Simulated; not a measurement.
# The vacancy V_S in ZnS (F-43m) at charge −1, part 2 of 2

How does the lattice of ZnS (F-43m) respond to V_S at charge −1, and which states lie at the filling edge? The model is a cell of 54 host atoms with 1 S taken out.

Plane-wave PAW DFT, r2SCAN; relaxation and single points of a defect supercell at fixed charge in a uniform background.

So far: The structure; Geometry, r2SCAN.

## (3) Levels and charges at this geometry

Level of this step: plane-wave PAW DFT, r2SCAN; single point of a charged defect supercell on the structure relaxed with r2SCAN; PAW set soft_1.

Defect states can disperse in a cell of this size, so the energy is taken again at a 2×2×2 shifted mesh, on the relaxed structure. This run also reports how far each state near the gap is spread, and the spin density at the nuclei.

The sampling is now a 2×2×2 shifted mesh.

The input, qm1_M1.point/input.yaml:

```yaml
crystal:
  checkpoint: "../qm1_M1.relax.run"
  host: checkpoint
total_charge: -1
basis:
  ecutwfc: 500
  xc_grid: 2
hamiltonian:
  xc: r2scan
  pseudopotentials: { kind: paw, paw: { folder: soft_1 } }
kpoints:
  mp_grid: { grid: [2, 2, 2], shift: [0.5, 0.5, 0.5] }
magnetization:
  spin_polarized: true
  initial_magnetization: 1
  spin_locking: { lock_magnetization: hard }
scf:
  occupations: { method: fermi_dirac, width: 0.01 }
  max_iter: 60
output:
  forces: true
  eigenvalues: true
  charged_corrections:
    epsilon: 6.09
    static_epsilon: 9.21
    defect_position: [0.25, 0.583333, 0.583333]
  eigenstates: { localisation: true }
  populations: true
  efg: {}
checkpoint:
  read: "../qm1_M1.relax.run"
  write: "../qm1_M1.point.run"
  compress: false
  write_wavefunctions: false
  write_every: 100000
```

Launch:

```bash
dft run input.yaml --threads 8 --pin off --max-ram 15073MiB --backend cpu --events-out ev --progress --plain --runs-dir out
```

Numbers of over 12 decimals in the logs are rounded to 6 here.

Output:

```text
[...]
crystal.checkpoint: the structure is that of <dir>, a `relax` run, at its step 18: its result, under r2scan at a charge of -1 e; 53 atoms read, 0 with a starting moment; crystal.structure_sha256 for this input is
[...]
Crystal: 53 atoms, lattice volume = 1057.178 Å³
Basis set: ecut = 500 eV, 26813 PW (Γ), exchange–correlation on 180×180×180 points (8 copies of the dense FFT grid, shifted against one another)
Bands: 294, of which v1, the nominal top of the filled ones, is band 241 counted from 1 (240 counted from 0)
Symmetry: 1 space group operations
[...]
k-points: 4 of 8 (time reversal used)
[...]
Stability of the state it starts from, as read at its close in the collinear treatment: not read, because the mixer in use, unlike msr1, does not test its closes by its own steps (another_mixer); its run was given moments
Starting moments: Σ|m| = 1 μB on 53 of 53 sites; this step starts from the density that it was given
[...]
SCF iter  12: F=-113385.496463 eV  HF=-113385.496463 eV  |F-HF|=3.22e-9  |Δ(HF+E_count)|=   2.30e-8  Δρ=7.76e-7 (↑7.27e-7 ↓7.76e-7)  dr2=1.92e-8  dr2_τ=8.96e-11  dr2_m=2.55e-10  M=1.000 μB ∫|m|=1.147 μB  ethr=8.56e-12  ⟨swp⟩=4.2  Hψ=6284  notcnv=0
SCF 1 converged in 12 iterations: F = -113385.496463 eV  dr2 = 1.92e-8
[...]
this state was not tested for a lower state beside it, because the mixer in use, unlike msr1, does not test its closes by its own steps (another_mixer; see scf.mixing.algorithm and scf.lower_state_search)
SCF converged after 12 iterations
Magnetization: 1.0000 μB (241.0000 up, 240.0000 down)
Absolute magnetization: 1.1763 μB (∫|ρ↑−ρ↓|, with the PAW one-centre terms)
[...]
Per-site moments (μB) at R_I (Å): [(8.554155756224653e-6, 0.961370), (0.000674565, 0.964495), (0.000179706, 0.961684), [... 50 left out ...]
Free energy (F): -113385.496463 eV
[...]
Internal energy: -113385.496463 eV  (E = F + TS)
E sigma→0 (E₀):  -113385.496463 eV
Fermi energy:    7.392203 (↑ 7.740270, ↓ 6.418552) eV
[...]
--- Forces (eV/Å), atoms counted from 1 ---
  atom   1  Zn     0.02961866     0.02117516     0.02141688
  atom   2  S     -0.02395409    -0.01411986    -0.03001427
  [... 5 atoms left out ...]
  atom   8  S     -0.02448128    -0.02613742    -0.06143766
  [... 2 atoms left out ...]
  atom  11  S     -0.03145344    -0.02668579     0.01678497
  [... 1 atom left out ...]
  atom  13  S     -0.02968840     0.00401426     0.02143643
  [... 2 atoms left out ...]
  atom  16  Zn     0.02839663     0.10905655     0.02696201
  [... 4 atoms left out ...]
  atom  21  S     -0.01463731     0.00258173    -0.00500030
  [... 3 atoms left out ...]
  atom  25  S      0.00614725    -0.02862761     0.02163747
  [... 2 atoms left out ...]
  atom  28  Zn     0.10707679     0.02530342     0.02866521
  [... 3 atoms left out ...]
  atom  32  Zn     0.00793688     0.00970265     0.01038666
  [... 1 atom left out ...]
  atom  34  Zn    -0.02207280    -0.02751900    -0.03346787
  [... 16 atoms left out ...]
  atom  51  S     -0.00106551    -0.01875302    -0.00397099
  [... 2 atoms left out ...]
  max |Σ_I F_I| component: 4.03e-4 eV/Å
--- PAW observables at the nuclei: V_zz in 10²¹ V/m², potentials from the cell's mean, atoms counted from 1 ---
  [... 14 lines on atoms farther from the defect left out ...]
  atom   8  S  V_zz =    +2.369561   η = 0.8546   by run symmetry: allowed
            electrostatic potential = -1632.612044 V   contact ρ = 19866.995231 e/Å³   contact ρ_s (e/Å³): all electrons -0.041175, valence -0.039976
  [... 4 lines on atoms farther from the defect left out ...]
  atom  11  S  V_zz =    +2.396083   η = 0.5660   by run symmetry: allowed
[...]
atom  13  S  V_zz =    -2.385945   η = 0.8273   by run symmetry: allowed
[...]
atom  16  Zn V_zz =    +3.387618   η = 0.4279   by run symmetry: allowed
[...]
atom  21  S  V_zz =    +2.348861   η = 0.8162   by run symmetry: allowed
[...]
atom  25  S  V_zz =    -2.388740   η = 0.8268   by run symmetry: allowed
[...]
atom  28  Zn V_zz =    +3.387062   η = 0.4111   by run symmetry: allowed
[...]
atom  32  Zn V_zz =    +3.618682   η = 0.9146   by run symmetry: allowed
[...]
atom  34  Zn V_zz =    +3.417450   η = 0.2040   by run symmetry: allowed
[...]
atom  51  S  V_zz =    +2.351527   η = 0.8191   by run symmetry: allowed
[...]
--- Charged-cell corrections in eV (Makov–Payne, q = -1.000 e, ε = 6.090 of the electrons, 9.210 with the ions) ---
[...]
E_corr1          = +0.335193  (monopole, q²α_M/2εL)
  F Makov-Payne    = n/a  (the rows are of the electrons' constant alone; dft place-levels tells what screens the charge)
[...]
--- Band table (eV; the first three rows and the last of 8) ---
[...]
[... further k-points left out ...]
--- Löwdin populations: 53 sites ---
  site symbol       q [e]    m [muB]
     0     Zn     10.6801    -0.0000
     1      S      7.1403     0.0006
  [... 5 atoms left out ...]
     7      S      7.1420    -0.0012
  [... 2 atoms left out ...]
    10      S      7.1440     0.0014
  [... 1 atom left out ...]
    12      S      7.1509     0.0277
  [... 2 atoms left out ...]
    15     Zn     11.0025     0.1274
  [... 4 atoms left out ...]
    20      S      7.1445     0.0001
  [... 3 atoms left out ...]
    24      S      7.1508     0.0276
  [... 2 atoms left out ...]
    27     Zn     11.0015     0.1275
  [... 3 atoms left out ...]
    31     Zn     11.0399     0.1039
  [... 1 atom left out ...]
    33     Zn     10.9882     0.1382
  [... 16 atoms left out ...]
    50      S      7.1445     0.0000
  [... 2 atoms left out ...]
  spilling = 0.011348 (of n_electrons = 481.000000)
```

Elapsed: 3.5 min, on 8 threads of Arm Neoverse V2, shared host; peak memory 13 GiB.

The column dr2 measures how far the density is from self-consistency, as an energy; F and HF (Harris–Foulkes) agree once it is small.

Under r2SCAN at a 2×2×2 shifted mesh the largest force component on this structure is 0.11 eV/Å, so it isn't at rest in these settings.

States next to the filling edge at the first k-point, on the run's own zero (eigenstates.tsv). The participation number counts the atoms that a state is spread over, of 53; bands count from 0.

| spin | band | energy (eV) | occupation | participation | largest share on | share |
| --- | --- | --- | --- | --- | --- | --- |
| down | 234 | 4.762 | 1.00 | 31.0 | S51 | 0.06 |
| down | 235 | 4.912 | 1.00 | 34.0 | S37 | 0.05 |
| down | 236 | 4.919 | 1.00 | 33.2 | S51 | 0.06 |
| down | 237 | 5.052 | 1.00 | 28.1 | Zn32 | 0.08 |
| down | 238 | 5.261 | 1.00 | 36.8 | S19 | 0.04 |
| down | 239 | 5.264 | 1.00 | 37.1 | S41 | 0.04 |
| down | 240 | 7.926 | 0.00 | 10.4 | Zn34 | 0.20 |
| down | 241 | 8.638 | 0.00 | 34.1 | Zn32 | 0.10 |
| down | 242 | 8.899 | 0.00 | 23.3 | Zn32 | 0.13 |
| down | 243 | 9.067 | 0.00 | 9.7 | Zn16 | 0.20 |
| down | 244 | 9.320 | 0.00 | 48.5 | Zn1 | 0.03 |
| up | 235 | 4.896 | 1.00 | 34.8 | S37 | 0.05 |
| up | 236 | 4.905 | 1.00 | 33.8 | S51 | 0.06 |
| up | 237 | 4.962 | 1.00 | 39.0 | S8 | 0.05 |
| up | 238 | 5.250 | 1.00 | 36.7 | S41 | 0.04 |
| up | 239 | 5.251 | 1.00 | 36.5 | S49 | 0.04 |
| up | 240 | 7.238 | 1.00 | 10.2 | Zn34 | 0.18 |
| up | 241 | 8.566 | 0.00 | 27.4 | Zn32 | 0.11 |
| up | 242 | 8.859 | 0.00 | 30.0 | Zn32 | 0.10 |
| up | 243 | 8.994 | 0.00 | 9.4 | Zn16 | 0.21 |
| up | 244 | 9.291 | 0.00 | 33.5 | Zn40 | 0.07 |
| up | 245 | 9.321 | 0.00 | 46.9 | Zn32 | 0.04 |

Under r2SCAN at the first k-point of a 2×2×2 shifted mesh, the highest filled state is spin up, spread over 10 of 53 atoms, and the lowest empty one, 0.69 eV above it, is spin down, spread over 10 of 53 atoms.

Löwdin populations of the atoms near the centre, and their excess over far atoms of the same element, which can also hold differences between inequivalent host sites (the log counts sites from 0):

| atom | distance from the centre (Å) | electrons | excess |
| --- | --- | --- | --- |
| Zn32 | 1.80 | 11.040 | 0.357 |
| Zn16 | 1.91 | 11.002 | 0.320 |
| Zn28 | 1.92 | 11.001 | 0.319 |
| Zn34 | 2.01 | 10.988 | 0.306 |
| S8 | 3.64 | 7.142 | -0.002 |
| S51 | 3.65 | 7.145 | 0.000 |
| S21 | 3.67 | 7.145 | 0.000 |
| S11 | 3.67 | 7.144 | 0.000 |

The largest moments in the atoms' spheres: Zn34 0.07, Zn16 0.06, Zn28 0.06, Zn32 0.06, S15 0.03, S27 0.03 μB.

Contact couplings A = (2/3) μ0 ge μB gN μN ρs / (2S h), for each element's most abundant magnetic isotope:

| atom | isotope | distance from the centre (Å) | contact spin density (e/Å³) | A (MHz) |
| --- | --- | --- | --- | --- |
| Zn34 | 67Zn | 2.01 | 7.23 | 300.3 |
| Zn16 | 67Zn | 1.91 | 6.63 | 275.2 |
| Zn28 | 67Zn | 1.92 | 6.63 | 275.1 |
| Zn32 | 67Zn | 1.80 | 5.88 | 244.1 |
| S15 | 33S | 3.84 | 0.581 | 29.6 |
| S27 | 33S | 3.85 | 0.581 | 29.6 |
| S4 | 33S | 3.82 | 0.570 | 29.0 |
| S45 | 33S | 3.81 | 0.570 | 29.0 |
| S25 | 33S | 3.78 | 0.509 | 25.9 |
| S13 | 33S | 3.78 | 0.509 | 25.9 |

From the caveats of place-levels on the r2SCAN run of this state at a 2×2×2 shifted mesh, each cut to its opening words:

- charge −1 (1 μB): flagged: stability check not made

## (4) Summary of results

```
charge                                                                 : −1
total moment                                                           : 1.00 μB, locked in the input
energy gained in the first finished relaxation of this state as set up : 1.48 eV, from the randomly displaced start
largest displacement from the ideal sites                              : 0.64 Å
atoms nearest to the centre                                            : Zn 1.80, Zn 1.91, Zn 1.92, Zn 2.01, S 3.64, S 3.65, S 3.67, S 3.67 Å
correction by place-levels, image charge and alignment (r2SCAN)        : 0.38 eV
highest filled state at the first k-point                              : spin up, spread over 10 of 53 atoms
lowest empty state at the first k-point                                : 0.69 eV above it, spin down, spread over 10 of 53 atoms
largest contact hyperfine coupling                                     : 300 MHz (67Zn, Zn34)
```

At charge −1 the cell relaxes by 1.48 eV from its start (a figure that depends in part on that start) in its first finished relaxation; after the last one (r2SCAN) atoms stand up to 0.64 Å from the ideal sites; at the first k-point the highest filled state is spread over 10 of 53 atoms and the lowest empty one lies 0.69 eV above it. place-levels (r2SCAN) holds charge −1 at 1 μB, and puts (0/−1) at 2.52 eV above the valence top, with a gap of 2.70 eV. The energy fell by 1.483 eV from the randomly displaced start; against the sites as typed, Zn32 ends farthest off, by 0.64 Å, once the mean shift is taken out. Against a neutral run at the same places, place-levels reads the difference in charge as narrow (1.17 Å where it is widest against the cell, wide from 1.62 Å); the carrier so read can be that of either run. Keep in mind: r2SCAN makes the gap too small and tends to spread out bound carriers; force components of up to 0.11 eV/Å remain in a run at the final settings.

[Logs are printed without paths, hosts, clocks, repeated set-up lines and the standing remarks that a program may print on its own settings, such as how far it seeks lower states.]

[Hosts, paths, dates, database ids (printed as entryN), source tags and the programs' standing remarks are cut or masked in the printed files.]

[A defect's name tells the site on which it was built; relaxed atoms can leave that site.]

[For some hosts the program warned that the k-mesh of the response run may be too coarse for force constants and the static dielectric constant; such warnings are not shown here.]
